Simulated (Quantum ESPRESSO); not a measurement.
# The (001) face of SnS2 (6-atom slab): surface electronic structure

Aim: the bands that angle-resolved photoemission would see on the (001) face of SnS2 (6-atom slab), and the vacuum level.

Main program and level: Quantum ESPRESSO 7.5; DFT, PBE, plane waves, ultrasoft GBRV pseudopotentials, scalar-relativistic, in the first sound run; inputs show where later runs differ.

The database entry behind the starting cell differs from later determinations by our own check (c about 0.5 % short), so it need not match the best structure at ambient conditions.

## 1. Starting point

Symmetry: P-3m1, No. 164, trigonal system. Conventional cell: a = 3.639 Å, b = 3.639 Å, c = 5.868 Å, α = 90.00°, β = 90.00°, γ = 120.00°. Nearest to Sn lie 6 S at 2.56 Å. S has 3 Sn at 2.56 Å nearest. Farther neighbours and most contacts between anions are not listed.

## 2. The crystal that the slab is cut from: self-consistent run

The crystal itself, as given and without relaxation, is the reference for what the surface changes.

Input file scf.in:

```
&control
  calculation = 'scf'
  prefix = 'pes'
  outdir = './tmp'
  pseudo_dir = './pp'
  tprnfor = .true.
  tstress = .true.
/
&system
  ibrav = 0
  nat = 3
  ntyp = 2
  ecutwfc = 40.0
  ecutrho = 200.0
  occupations = 'smearing'
  nbnd = 25
  smearing = 'fd'
  degauss = 0.00147
/
&electrons
  conv_thr = 1.8e-08
  mixing_beta = 0.5
  electron_maxstep = 120
/
ATOMIC_SPECIES
Sn 118.7100 sn_pbe_v1.4.uspp.F.UPF
S 32.0600 s_pbe_v1.4.uspp.F.UPF
CELL_PARAMETERS angstrom
 3.639000000 0.000000000 0.000000000
 -1.819500000 3.151466444 0.000000000
 0.000000000 0.000000000 5.868000000
ATOMIC_POSITIONS crystal
Sn 0.000000000 0.000000000 0.000000000
S 0.666666667 0.333333333 0.750000000
S 0.333333333 0.666666667 0.250000000
K_POINTS automatic
12 12 6 0 0 0
```

Command:

```console
$ OMP_NUM_THREADS=1 mpirun -n 4 pw.x -nk 4 -in scf.in > scf.out
```

What it wrote:

```text
Program PWSCF v.7.5 starts

     This program is part of the open-source Quantum ESPRESSO suite
     for quantum simulation of materials; please cite
         "P. Giannozzi et al., J. Phys.:Condens. Matter 21 395502 (2009);
         "P. Giannozzi et al., J. Phys.:Condens. Matter 29 465901 (2017);
         "P. Giannozzi et al., J. Chem. Phys. 152 154105 (2020);
          URL
     in publications or presentations arising from this work. More details at

     Parallel version (MPI & OpenMP), running on       4 processor cores
     Number of MPI processes:                 4
     Threads/MPI process:                     1

     MPI processes distributed on     1 nodes
     12416 MiB available memory on the printing compute node when the environment starts

     Current dimensions of program PWSCF are:
     Max number of different atomic species (ntypx) = 10
     Max number of k-points (npk) =  40000
     Max angular momentum in pseudopotentials (lmaxx) =  4
     Message from routine setup:
     using ibrav=0 with symmetry is DISCOURAGED, use correct ibrav instead

     K-points division:     npool     =       4
     Subspace diagonalization in iterative solution of the eigenvalue problem:
     a serial algorithm will be used

     G-vector sticks info
     --------------------
     sticks:   dense  smooth     PW     G-vecs:    dense   smooth      PW
     Sum         649     511    163                21745    15531    2635

     Using Slab Decomposition

     bravais-lattice index     =            0
     lattice parameter (alat)  =       6.8767  a.u.
     unit-cell volume          =     454.1313 (a.u.)^3
     number of atoms/cell      =            3
     number of atomic types    =            2
     number of electrons       =        26.00
     number of Kohn-Sham states=           25
     kinetic-energy cutoff     =      40.0000  Ry
     charge density cutoff     =     200.0000  Ry
     scf convergence threshold =      1.8E-08
     mixing beta               =       0.5000
     number of iterations used =            8  plain     mixing
     Exchange-correlation=  SLA  PW   PBX  PBC
                           (   1   4   3   4   0   0   0)

     celldm(1)=   6.876713  celldm(2)=   0.000000  celldm(3)=   0.000000
     celldm(4)=   0.000000  celldm(5)=   0.000000  celldm(6)=   0.000000

     crystal axes: (cart. coord. in units of alat)
               a(1) = (   1.000000   0.000000   0.000000 )
               a(2) = (  -0.500000   0.866025   0.000000 )
               a(3) = (   0.000000   0.000000   1.612531 )

     reciprocal axes: (cart. coord. in units 2 pi/alat)
               b(1) = (  1.000000  0.577350 -0.000000 )
               b(2) = (  0.000000  1.154701  0.000000 )
               b(3) = (  0.000000 -0.000000  0.620143 )

     PseudoPot. # 1 for Sn read from file:
     ./pp/sn_pbe_v1.4.uspp.F.UPF
     Pseudo is Ultrasoft + core correction, Zval = 14.0
     Generated by new atomic code, or converted to UPF format
     Using radial grid of  891 points,  6 beta functions with:
                l(1) =   0
                l(2) =   0
                l(3) =   1
                l(4) =   1
                l(5) =   2
                l(6) =   2
     Q(r) pseudized with  8 coefficients,  rinner =    1.350   1.350   1.350
                                                       1.350   1.350

     PseudoPot. # 2 for S  read from file:
     ./pp/s_pbe_v1.4.uspp.F.UPF
     Pseudo is Ultrasoft + core correction, Zval =  6.0
     Generated by new atomic code, or converted to UPF format
     Using radial grid of  907 points,  6 beta functions with:
                l(1) =   0
                l(2) =   0
                l(3) =   1
                l(4) =   1
                l(5) =   2
                l(6) =   2
     Q(r) pseudized with  8 coefficients,  rinner =    1.300   1.300   1.300
                                                       1.300   1.300

     atomic species   valence    mass     pseudopotential
     Sn               14.00   118.71000     Sn( 1.00)
     S                 6.00    32.06000     S ( 1.00)

     12 Sym. Ops., with inversion, found

   Cartesian axes

     site n.     atom                  positions (alat units)
         1        Sn     tau(   1) = (   0.0000000   0.0000000   0.0000000  )
         2        S      tau(   2) = (   0.5000000   0.2886751   1.2093982  )
         3        S      tau(   3) = (  -0.0000000   0.5773503   0.4031327  )

     number of k points=   100  Fermi-Dirac smearing, width (Ry)=  0.0015

     Number of k-points >= 100: set verbosity='high' to print them.

     Dense  grid:    21745 G-vectors     FFT dimensions: (  32,  32,  50)

     Smooth grid:    15531 G-vectors     FFT dimensions: (  27,  27,  45)

     Estimated max dynamical RAM per process >      53.08 MB

     Estimated total dynamical RAM >     196.40 MB

     Initial potential from superposition of free atoms

     starting charge      24.9999, renormalised to      26.0000
     Starting wfcs are   17 randomized atomic wfcs +    8 random wfcs

     total cpu time spent up to now is        1.1 secs

     per-process dynamical memory:    41.3 Mb

     Self-consistent Calculation

     iteration #  1     ecut=    40.00 Ry     beta= 0.50
     Davidson diagonalization with overlap
     ethr =  1.00E-02,  avg # of iterations =  8.8

     total cpu time spent up to now is        2.9 secs

     total energy              =    -207.35454728 Ry
     estimated scf accuracy    <       0.55818181 Ry

     iteration #  2     ecut=    40.00 Ry     beta= 0.50
     Davidson diagonalization with overlap
     ethr =  2.15E-03,  avg # of iterations =  2.1

     total cpu time spent up to now is        4.0 secs

     total energy              =    -207.48919570 Ry
     estimated scf accuracy    <       0.08898479 Ry

     iteration #  3     ecut=    40.00 Ry     beta= 0.50
     Davidson diagonalization with overlap
     ethr =  3.42E-04,  avg # of iterations =  2.6

     total cpu time spent up to now is        5.2 secs

     total energy              =    -207.50979398 Ry
     estimated scf accuracy    <       0.01165576 Ry

     iteration #  4     ecut=    40.00 Ry     beta= 0.50
     Davidson diagonalization with overlap
     ethr =  4.48E-05,  avg # of iterations =  5.0

     total cpu time spent up to now is        6.4 secs

     total energy              =    -207.51174214 Ry
     estimated scf accuracy    <       0.00115188 Ry

     iteration #  5     ecut=    40.00 Ry     beta= 0.50
     Davidson diagonalization with overlap
     ethr =  4.43E-06,  avg # of iterations =  5.7

     total cpu time spent up to now is        7.8 secs

     total energy              =    -207.51188736 Ry
     estimated scf accuracy    <       0.00002711 Ry

     iteration #  6     ecut=    40.00 Ry     beta= 0.50
     Davidson diagonalization with overlap
     ethr =  1.04E-07,  avg # of iterations =  4.3

     total cpu time spent up to now is        9.1 secs

     total energy              =    -207.51191074 Ry
     estimated scf accuracy    <       0.00000198 Ry

     iteration #  7     ecut=    40.00 Ry     beta= 0.50
     Davidson diagonalization with overlap
     ethr =  7.60E-09,  avg # of iterations =  3.6

     total cpu time spent up to now is       10.2 secs

     total energy              =    -207.51191136 Ry
     estimated scf accuracy    <       0.00000012 Ry

     iteration #  8     ecut=    40.00 Ry     beta= 0.50
     Davidson diagonalization with overlap
     ethr =  4.79E-10,  avg # of iterations =  4.0

     total cpu time spent up to now is       11.4 secs

     total energy              =    -207.51191142 Ry
     estimated scf accuracy    <       0.00000002 Ry

     iteration #  9     ecut=    40.00 Ry     beta= 0.50
     Davidson diagonalization with overlap
     ethr =  7.88E-11,  avg # of iterations =  2.2

     total cpu time spent up to now is       12.4 secs

     End of self-consistent calculation

     Number of k-points >= 100: set verbosity='high' to print the bands.

     the Fermi energy is     7.1665 ev

!    total energy              =    -207.51191142 Ry
     estimated scf accuracy    <          3.9E-10 Ry
     smearing contrib. (-TS)   =      -0.00000000 Ry
     internal energy E=F+TS    =    -207.51191142 Ry

     The total energy is F=E-TS. E is the sum of the following terms:
     one-electron contribution =     -90.25484391 Ry
     hartree contribution      =      60.33075495 Ry
     xc contribution           =     -60.01513506 Ry
     ewald contribution        =    -117.57268741 Ry

     convergence has been achieved in   9 iterations

     Forces acting on atoms (cartesian axes, Ry/au):

     atom    1 type  1   force =     0.00000000    0.00000000    0.00000000
     atom    2 type  2   force =     0.00000000    0.00000000   -0.00979328
     atom    3 type  2   force =    -0.00000000   -0.00000000    0.00979328

     Total force =     0.013850     Total SCF correction =     0.000007

     Computing stress (Cartesian axis) and pressure

          total   stress  (Ry/bohr**3)                   (kbar)     P=       42.62
   0.00029816   0.00000000   0.00000000           43.86        0.00        0.00
   0.00000000   0.00029816   0.00000000            0.00       43.86        0.00
   0.00000000   0.00000000   0.00027288            0.00        0.00       40.14

     XML data file, charge density, pseudopotentials, collected wavefunctions

     Called by init_run:

     Called by electrons:

     Called by c_bands:

     Called by *egterg:

     Called by h_psi:
                                        0.00s GPU  (    1225 calls)

     General routines

     Parallel routines

=------------------------------------------------------------------------------=
   JOB DONE.
=------------------------------------------------------------------------------=
```

The job ended after 14 s (4 MPI ranks of Intel Xeon 6975P-C (Granite Rapids), shared host).

This step gave:

* free energy: -2823.3434 eV
* Fermi energy: 7.167 eV
* pressure: 4.262 GPa
* gap on the k-mesh: 1.417 eV

At this lattice the functional leaves a pressure of 4.3 GPa, which widens the bands against the functional's own equilibrium.

The run ends at a pressure of 4.26 GPa, with forces up to 0.25 eV/Å.

(Part 1 of 8 ends here.)

[Logs are printed without paths, hosts, clocks, repeated set-up lines and the standing remarks that a program may print on its own settings, such as how far it seeks lower states.]

[Hosts, paths, dates, database ids (printed as entryN), source tags and the programs' standing remarks are cut or masked in the printed files.]

[Maps of the electrostatic potential energy from the unnamed code leave out the sawtooth potential of an applied field or a dipole correction, so their vacuum need not be flat; work functions include it.]
